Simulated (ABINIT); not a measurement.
# RbH (Fm-3m): G0W0 in ABINIT against the plane-wave cutoff

Aim: move the plane-wave cutoff of a G0W0 run on RbH (Fm-3m) over a wide range.

Calculated with ABINIT 10.8.3; LDA and many-body steps on it, plane waves.

The database entry behind the starting cell differs from later determinations by our own check (0.1 to 0.3 % short, probably kX units), so it need not match the best structure at ambient conditions.

## 1. Starting point

It takes space group Fm-3m (No. 225, cubic). The conventional cell has a = 6.037 Å, b = 6.037 Å, c = 6.037 Å, α = 90.00°, β = 90.00°, γ = 90.00°. Nearest to Rb lie 6 H at 3.02 Å. Nearest to H lie 6 Rb at 3.02 Å. Farther neighbours are not listed.

The cell and positions come from the Crystallography Open Database and are kept as given unless a step says otherwise.

## 2. Empty states on the mesh, 4×4×4 mesh, 137 bands

This step: ABINIT 10.8.3; DFT, LDA, plane waves, norm-conserving pseudopotentials.

The sums over transitions need many empty states on a uniform mesh; this step solves for them.

run.abi

```
acell 3*1.0 Angstrom
rprim 
  0.000000000000 3.018500000000 3.018500000000
  3.018500000000 0.000000000000 3.018500000000
  3.018500000000 3.018500000000 0.000000000000
ntypat 2
znucl 37 1
natom 2
typat 1 2
xred 
  0.000000000000 0.000000000000 0.000000000000
  0.500000000000 0.500000000000 0.500000000000
pp_dirpath "pseudos"
pseudos "Rb.upf, H.upf"
ecut 31
ngkpt 4 4 4
nshiftk 1
shiftk 0 0 0
kptopt 1
chksymbreak 0
irdden 1
istwfk *1
nband 137
prtvol 0
optdriver 6
gwr_task "HDIAGO"
paral_kgb 0
occopt 1
indata_prefix "in"
outdata_prefix "out"
tmpdata_prefix "tmp"
```

The run is started by

```bash
$ OMP_NUM_THREADS=1 mpirun -n 4 abinit run.abi > log
```

Numbers of over 12 decimals in the logs are rounded to 6 here.

What it wrote:

```text
.Version 10.8.3 of ABINIT. v10.8.2 released Aug 2026.

 Symmetries : space group Fm -3 m (#225); Bravais cF (face-center cubic)
[... echo of the input left out ...]
== DATASET  1 ==================================================================
-   mpi_nproc: 4, omp_nthreads: 1 (-1 if OMP is not activated)

--- !DatasetInfo
iteration_state: {dtset: 1, }
dimensions: {natom: 2, nkpt: 8, mband: 137, nsppol: 1, nspinor: 1, nspden: 1, mpw: 3119, }
cutoff_energies: {ecut:  31.0, pawecutdg:  -1.0, }
[...]
Direct band gap semiconductor
 Fundamental gap:     2.536 (eV)
   VBM:    -0.550 (eV) at k: [ 5.0000E-01,  0.0000E+00,  0.0000E+00]
   CBM:     1.985 (eV) at k: [ 5.0000E-01,  0.0000E+00,  0.0000E+00]
 Direct gap:         2.536 (eV) at k: [ 5.0000E-01,  0.0000E+00,  0.0000E+00]

== END DATASET(S) ==============================================================
================================================================================

 -outvars: echo values of variables after computation  --------
           etotal      0.0000000000E+00
            nband         137
             nkpt           8
          spgroup         225
 [... the other variables as echoed above ...]

 Calculation completed.
```

Wall time 42 s (4 MPI ranks of Arm Neoverse V2, shared host); peak memory 2.3 GiB.

Numbers from this step:

| Quantity | Value |
| --- | --- |
| gap | 2.536 eV |
| k of the valence top | 0.5, 0, 0 |
| k of the conduction bottom | 0.5, 0, 0 |
| least direct gap | 2.536 eV |
| k points computed | 8 |
| lowest point of the top converged band, above the valence top | 92.3685 eV |

On this mesh the gap is 2.536 eV.

The density comes from a self-consistent run that is not shown.

## 3. Empty states on the mesh, 4×4×4 mesh, 40 bands

run.abi: that of step 2 with these lines changed.

```diff
@@ -14,3 +14,3 @@
 pseudos "Rb.upf, H.upf"
-ecut 31
+ecut 19
 ngkpt 4 4 4
@@ -20,10 +20,10 @@
 chksymbreak 0
+iscf -2
 irdden 1
 istwfk *1
-nband 137
+nband 40
+nbdbuf 4
+tolwfr 1e-09
+nstep 60
 prtvol 0
-optdriver 6
-gwr_task "HDIAGO"
-paral_kgb 0
-occopt 1
 indata_prefix "in"
```

What it wrote:

```text
.Version 10.8.3 of ABINIT. v10.8.2 released Aug 2026.

 Symmetries : space group Fm -3 m (#225); Bravais cF (face-center cubic)
[... echo of the input left out ...]
== DATASET  1 ==================================================================
-   mpi_nproc: 4, omp_nthreads: 1 (-1 if OMP is not activated)

--- !DatasetInfo
iteration_state: {dtset: 1, }
dimensions: {natom: 2, nkpt: 8, mband: 40, nsppol: 1, nspinor: 1, nspden: 1, mpw: 1480, }
cutoff_energies: {ecut:  19.0, pawecutdg:  -1.0, }
[...]
0.96996    0.96996    0.96996    1.15048    1.18426    1.18426    1.18821    1.18821
   1.18821    1.29014    1.29014    1.29014    1.35786    1.36819    1.36819    1.36819
 prteigrs : prtvol=0 or 1, do not print more k-points.

== END DATASET(S) ==============================================================
================================================================================

 -outvars: echo values of variables after computation  --------
            nband          40
             nkpt           8
          spgroup         225
 [... the other variables as echoed above ...]

 Calculation completed.
```

Run time: 2.8 s. Hardware: 4 MPI ranks; peak memory 0.06 GiB; 11 s of CPU time.

Numbers from this step:

```yaml
gap: 2.530 eV
k_of_the_valence_top: 0.5, 0, 0
k_of_the_conduction_bottom: 0.5, 0, 0
least_direct_gap: 2.530 eV
k_points_computed: 8
lowest_point_of_the_top_converged_band_above_the_valence_top: 33.56 eV
```

On this mesh the gap is 2.530 eV.

## 4. Empty states on the mesh, 4×4×4 mesh, 40 bands

run.abi: that of step 3 with these lines changed.

```diff
@@ -14,3 +14,3 @@
 pseudos "Rb.upf, H.upf"
-ecut 19
+ecut 25
 ngkpt 4 4 4
```

What it wrote:

```text
.Version 10.8.3 of ABINIT. v10.8.2 released Aug 2026.

 Symmetries : space group Fm -3 m (#225); Bravais cF (face-center cubic)
[... echo of the input left out ...]
== DATASET  1 ==================================================================
-   mpi_nproc: 4, omp_nthreads: 1 (-1 if OMP is not activated)

--- !DatasetInfo
iteration_state: {dtset: 1, }
dimensions: {natom: 2, nkpt: 8, mband: 40, nsppol: 1, nspinor: 1, nspden: 1, mpw: 2252, }
cutoff_energies: {ecut:  25.0, pawecutdg:  -1.0, }
[...]
0.96994    0.96994    0.96994    1.14972    1.18428    1.18428    1.18827    1.18827
   1.18827    1.29011    1.29011    1.29011    1.35781    1.36817    1.36817    1.36817
 prteigrs : prtvol=0 or 1, do not print more k-points.

== END DATASET(S) ==============================================================
================================================================================

 -outvars: echo values of variables after computation  --------
            nband          40
             nkpt           8
          spgroup         225
 [... the other variables as echoed above ...]

 Calculation completed.
```

It took 4.5 s on 4 MPI ranks; peak memory 0.26 GiB; 18 s of CPU time.

Numbers from this step:

```
gap                                                           : 2.535 eV
k of the valence top                                          : 0.5, 0, 0
k of the conduction bottom                                    : 0.5, 0, 0
least direct gap                                              : 2.535 eV
k points computed                                             : 8
lowest point of the top converged band, above the valence top : 33.56 eV
```

On this mesh the gap is 2.535 eV.

## 5. Empty states on the mesh, 4×4×4 mesh, 40 bands

run.abi: that of step 4 with these lines changed.

```diff
@@ -14,3 +14,3 @@
 pseudos "Rb.upf, H.upf"
-ecut 25
+ecut 39
 ngkpt 4 4 4
```

What it wrote:

```text
.Version 10.8.3 of ABINIT. v10.8.2 released Aug 2026.

 Symmetries : space group Fm -3 m (#225); Bravais cF (face-center cubic)
[... echo of the input left out ...]
== DATASET  1 ==================================================================
-   mpi_nproc: 4, omp_nthreads: 1 (-1 if OMP is not activated)

--- !DatasetInfo
iteration_state: {dtset: 1, }
dimensions: {natom: 2, nkpt: 8, mband: 40, nsppol: 1, nspinor: 1, nspden: 1, mpw: 4338, }
cutoff_energies: {ecut:  39.0, pawecutdg:  -1.0, }
[...]
0.96993    0.96993    0.96993    1.14944    1.18430    1.18430    1.18830    1.18830
   1.18830    1.29011    1.29011    1.29011    1.35778    1.36816    1.36816    1.36816
 prteigrs : prtvol=0 or 1, do not print more k-points.

== END DATASET(S) ==============================================================
================================================================================

 -outvars: echo values of variables after computation  --------
            nband          40
             nkpt           8
          spgroup         225
 [... the other variables as echoed above ...]

 Calculation completed.
```

It took 7.9 s on 4 MPI ranks; peak memory 0.29 GiB.

This step gave:

| Item | Value |
| --- | --- |
| gap | 2.536 eV |
| k of the valence top | 0.5, 0, 0 |
| k of the conduction bottom | 0.5, 0, 0 |
| least direct gap | 2.536 eV |
| k points computed | 8 |
| lowest point of the top converged band, above the valence top | 33.56 eV |

On this mesh the gap is 2.536 eV.

## 6. Screening, 4×4×4 mesh, 36 bands, screening to 106.1 eV

The RPA dielectric matrix is built and inverted for each q.

This step: RPA screening on LDA, plane waves, norm-conserving pseudopotentials.

run.abi: that of step 5 with these lines changed.

```diff
@@ -14,3 +14,3 @@
 pseudos "Rb.upf, H.upf"
-ecut 39
+ecut 19
 ngkpt 4 4 4
@@ -20,10 +20,11 @@
 chksymbreak 0
-iscf -2
-irdden 1
 istwfk *1
-nband 40
-nbdbuf 4
-tolwfr 1e-09
-nstep 60
-prtvol 0
+occopt 1
+irdwfk 1
+optdriver 3
+nband 36
+ecuteps 3.9
+inclvkb 2
+awtr 1
+symchi 1
 indata_prefix "in"
```

What it wrote:

```text
.Version 10.8.3 of ABINIT. v10.8.2 released Aug 2026.

 Symmetries : space group Fm -3 m (#225); Bravais cF (face-center cubic)
[... echo of the input left out ...]
== DATASET  1 ==================================================================
-   mpi_nproc: 4, omp_nthreads: 1 (-1 if OMP is not activated)

--- !DatasetInfo
iteration_state: {dtset: 1, }
dimensions: {natom: 2, nkpt: 8, mband: 36, nsppol: 1, nspinor: 1, nspden: 1, mpw: 1480, }
cutoff_energies: {ecut:  19.0, pawecutdg:  -1.0, }
electrons: {nelect:   1.00000000E+01, charge:   0.00000000E+00, occopt:   1.00000000E+00, tsmear:   1.00000000E-02, }

 SCREENING: Calculation of the susceptibility and dielectric matrices

 Based on a program developped by R.W. Godby, V. Olevano, G. Onida, and L. Reining.
 Incorporated in ABINIT by V. Olevano, G.-M. Rignanese, and M. Torrent.
.Using double precision arithmetic ; gwpc =  8

[... cell and pseudopotentials left out ...]
--------------------------------------------------------------------------------

 ==== K-mesh for the wavefunctions ====
 Number of points in the irreducible wedge :     8
[... list of points left out ...]
 Together with 48 symmetry operations and time-reversal symmetry
 yields    64 points in the full Brillouin Zone.

 ==== Q-mesh for the screening function ====
 Number of points in the irreducible wedge :     8
[... list of points left out ...]
 Together with 48 symmetry operations and time-reversal symmetry
 yields    64 points in the full Brillouin Zone.

 setmesh: FFT mesh size selected  =    24x   24x   24
          total number of points  =        13824

 vcoul_init : cutoff-mode = AUXILIARY_FUNCTION
 q-points for optical limit:   1
     1)      0.000010    0.000020    0.000030

- screening: taking advantage of time-reversal symmetry
- Maximum band index for partially occupied states nbvw = 5
- Remaining bands to be divided among processors   nbcw = 31
- Number of bands treated by each node ~7

 Number of electrons calculated from density =   10.0000; Expected =   10.0000
 average of density, n =  0.026940
 r_s =    2.0694
 omega_plasma =   15.8327 [eV]

 calculating chi0 at frequencies [eV] :
  1    0.000000E+00    0.000000E+00
  2    0.000000E+00    1.583272E+01

--------------------------------------------------------------------------------
  q-point number  1        q = ( 0.000000, 0.000000, 0.000000) [r.l.u.]
--------------------------------------------------------------------------------
[... chi0 elements left out ...]
 For q-point:  0.000010 0.000020 0.000030
  dielectric constant =   2.9037
  dielectric constant without local fields =   3.3231

  Average fulfillment of the sum rule on Im[epsilon] for q-point    1 :     63.66  [%]
[... wings left out ...]
  q-point number  2        q = ( 0.250000, 0.000000, 0.000000) [r.l.u.]
--------------------------------------------------------------------------------
[... chi0 elements left out ...]
  Average fulfillment of the sum rule on Im[epsilon] for q-point    2 :     84.78  [%]

 [... 6 further q-points ...]
```

Run time: 3.3 s. Hardware: 4 MPI ranks; peak memory 0.37 GiB; 13 s of CPU time.

Numbers from this step:

```
ε∞ with local fields, on this mesh, along the program's q direction : 2.904
the same without local fields                                       : 3.323
plasma frequency                                                    : 15.83 eV
plane waves in the screening matrix                                 : 137
```

Local fields lower ε∞ by 13 %.

## 7. 19 Ha

This step: G0W0 on LDA, plane waves, norm-conserving pseudopotentials.

run.abi: that of step 6 with these lines changed.

```diff
@@ -23,8 +23,17 @@
 irdwfk 1
-optdriver 3
+optdriver 4
 nband 36
+gwcalctyp 0
+ecutsigx 19
+symsigma 1
+nkptgw 2
+kptgw 
+  0.5000000000 0.0000000000 0.0000000000
+  0.0000000000 0.0000000000 0.0000000000
+bdgw 
+  3 8
+  2 9
 ecuteps 3.9
-inclvkb 2
-awtr 1
-symchi 1
+irdscr 1
+ppmodel 1
 indata_prefix "in"
```

What it wrote:

```text
.Version 10.8.3 of ABINIT. v10.8.2 released Aug 2026.

 Symmetries : space group Fm -3 m (#225); Bravais cF (face-center cubic)
[... echo of the input left out ...]
== DATASET  1 ==================================================================
-   mpi_nproc: 4, omp_nthreads: 1 (-1 if OMP is not activated)

--- !DatasetInfo
iteration_state: {dtset: 1, }
dimensions: {natom: 2, nkpt: 8, mband: 36, nsppol: 1, nspinor: 1, nspden: 1, mpw: 1480, }
cutoff_energies: {ecut:  19.0, pawecutdg:  -1.0, }
electrons: {nelect:   1.00000000E+01, charge:   0.00000000E+00, occopt:   1.00000000E+00, tsmear:   1.00000000E-02, }

 SIGMA: Calculation of the GW corrections

 Based on a program developped by R.W. Godby, V. Olevano, G. Onida, and L. Reining.
 Incorporated in ABINIT by V. Olevano, G.-M. Rignanese, and M. Torrent.
.Using double precision arithmetic ; gwpc =  8

[... cell and pseudopotentials left out ...]
--------------------------------------------------------------------------------

 ==== K-mesh for the wavefunctions ====
 Number of points in the irreducible wedge :     8
[... list of points left out ...]
 Together with 48 symmetry operations and time-reversal symmetry
 yields    64 points in the full Brillouin Zone.

 ==== Q-mesh for screening function ====
 Number of points in the irreducible wedge :     8
[... list of points left out ...]
 Together with 48 symmetry operations and time-reversal symmetry
 yields    64 points in the full Brillouin Zone.

 vcoul_init : cutoff-mode = AUXILIARY_FUNCTION
 q-points for optical limit:   1
     1)      0.000010    0.000020    0.000030
 setmesh: FFT mesh size selected  =    32x   32x   32
          total number of points  =        32768

 Number of electrons calculated from density =   10.0000; Expected =   10.0000
 average of density, n =  0.026940
 r_s =    2.0694
 omega_plasma =   15.8327 [eV]

 === KS Band Gaps ===
  >>>> For spin  1
   Minimum direct gap =   2.5302 [eV], located at k-point      :   0.5000  0.0000  0.0000
   Fundamental gap    =   2.5302 [eV], Top of valence bands at :   0.5000  0.0000  0.0000
                                       Bottom of conduction at :   0.5000  0.0000  0.0000
 SIGMA fundamental parameters:
 PLASMON POLE MODEL  1
 number of plane-waves for SigmaX                 1459
 number of plane-waves for SigmaC and W            137
 number of plane-waves for wavefunctions          1459
 number of bands                                    36
 number of independent spin polarizations            1
 number of spinorial components                      1
 number of k-points in IBZ                           8
 number of q-points in IBZ                           8
 number of symmetry operations                      48
 number of k-points in BZ                           64
 number of q-points in BZ                           64
 number of frequencies for dSigma/dE                 9
 frequency step for dSigma/dE [eV]                0.25
 number of omega for Sigma on real axis              0
 max omega for Sigma on real axis  [eV]           0.00
 zcut for avoiding poles [eV]                     0.10

 EPSILON^-1 parameters (SCR file):
 dimension of the eps^-1 matrix on file            137
 dimension of the eps^-1 matrix used               137
 number of plane-waves for wavefunctions          1459
 number of bands                                    36
 number of q-points in IBZ                           8
 number of frequencies                               2
 number of real frequencies                          1
 number of imag frequencies                          1

 matrix elements of self-energy operator (all in [eV])

 Perturbative Calculation

--- !SelfEnergy_ee
iteration_state: {dtset: 1, }
kpoint     : [   0.500,    0.000,    0.000, ]
spin       : 1
KS_gap     :    2.530
QP_gap     :    4.936
Delta_QP_KS:    2.406
data: !SigmaeeData |
     Band     E0 <VxcDFT>   SigX SigC(E0)      Z dSigC/dE  Sig(E)    E-E0       E
        3 -10.628 -15.147 -20.889   3.178   0.779  -0.284 -17.144  -1.997 -12.626
        4 -10.628 -15.147 -20.889   3.178   0.779  -0.284 -17.144  -1.997 -12.626
        5  -0.545 -10.039 -13.427   1.731   0.783  -0.278 -11.336  -1.297  -1.843
        6   1.985  -6.867  -2.801  -2.742   0.837  -0.194  -5.758   1.109   3.094
        7   5.472  -8.411  -3.519  -2.902   0.828  -0.208  -6.764   1.647   7.119
        8   5.472  -8.411  -3.519  -2.902   0.828  -0.208  -6.764   1.647   7.119

--- !SelfEnergy_ee
iteration_state: {dtset: 1, }
kpoint     : [   0.000,    0.000,    0.000, ]
spin       : 1
KS_gap     :    8.555
QP_gap     :   11.059
Delta_QP_KS:    2.504
data: !SigmaeeData |
     Band     E0 <VxcDFT>   SigX SigC(E0)      Z dSigC/dE  Sig(E)    E-E0       E
[...]
7   6.044  -8.471  -3.307  -3.066   0.823  -0.215  -6.745   1.726   7.770
        8   6.044  -8.471  -3.307  -3.066   0.823  -0.215  -6.745   1.726   7.770
        9   6.044  -8.471  -3.307  -3.066   0.823  -0.215  -6.745   1.726   7.770

== END DATASET(S) ==============================================================
================================================================================

 -outvars: echo values of variables after computation  --------
           etotal      0.0000000000E+00
            nband          36
             nkpt           8
          spgroup         225
 [... the other variables as echoed above ...]

 Calculation completed.
```

Run time: 2.9 s. Hardware: 4 MPI ranks; peak memory 0.11 GiB.

This step gave:

```
G0W0 gap on the points computed              : 4.937 eV
starting gap on the mesh                     : 2.530 eV
k of the valence top                         : 0.5, 0, 0
k of the conduction bottom                   : 0.5, 0, 0
Z at the valence top                         : 0.783
Z at the conduction bottom                   : 0.837
least direct G0W0 gap on the computed points : 4.937 eV
```

(Continued in part 2 of 2.)

[Paths, hosts, dates, memory and timing lines, banners, echoed tables and standing remarks are left out of the program output.]

[Logs are printed without paths, hosts, clocks, repeated set-up lines and the standing remarks that a program may print on its own settings, such as how far it seeks lower states.]

[Runs of the session that timed out or met a known fault of the program may be left out.]

[Hosts, paths, dates, database ids (printed as entryN), source tags and the programs' standing remarks are cut or masked in the printed files.]

[G0W0 gaps are taken among the corrected bands and points alone; a level outside them can change the order at an edge.]

[Where the unnamed code stands beside ABINIT at settings called matched, ABINIT's density can come from a denser mesh and the files from another edition; pairs whose starting gaps differed by over 0.03 eV were left out, so agreement reads better than it is.]
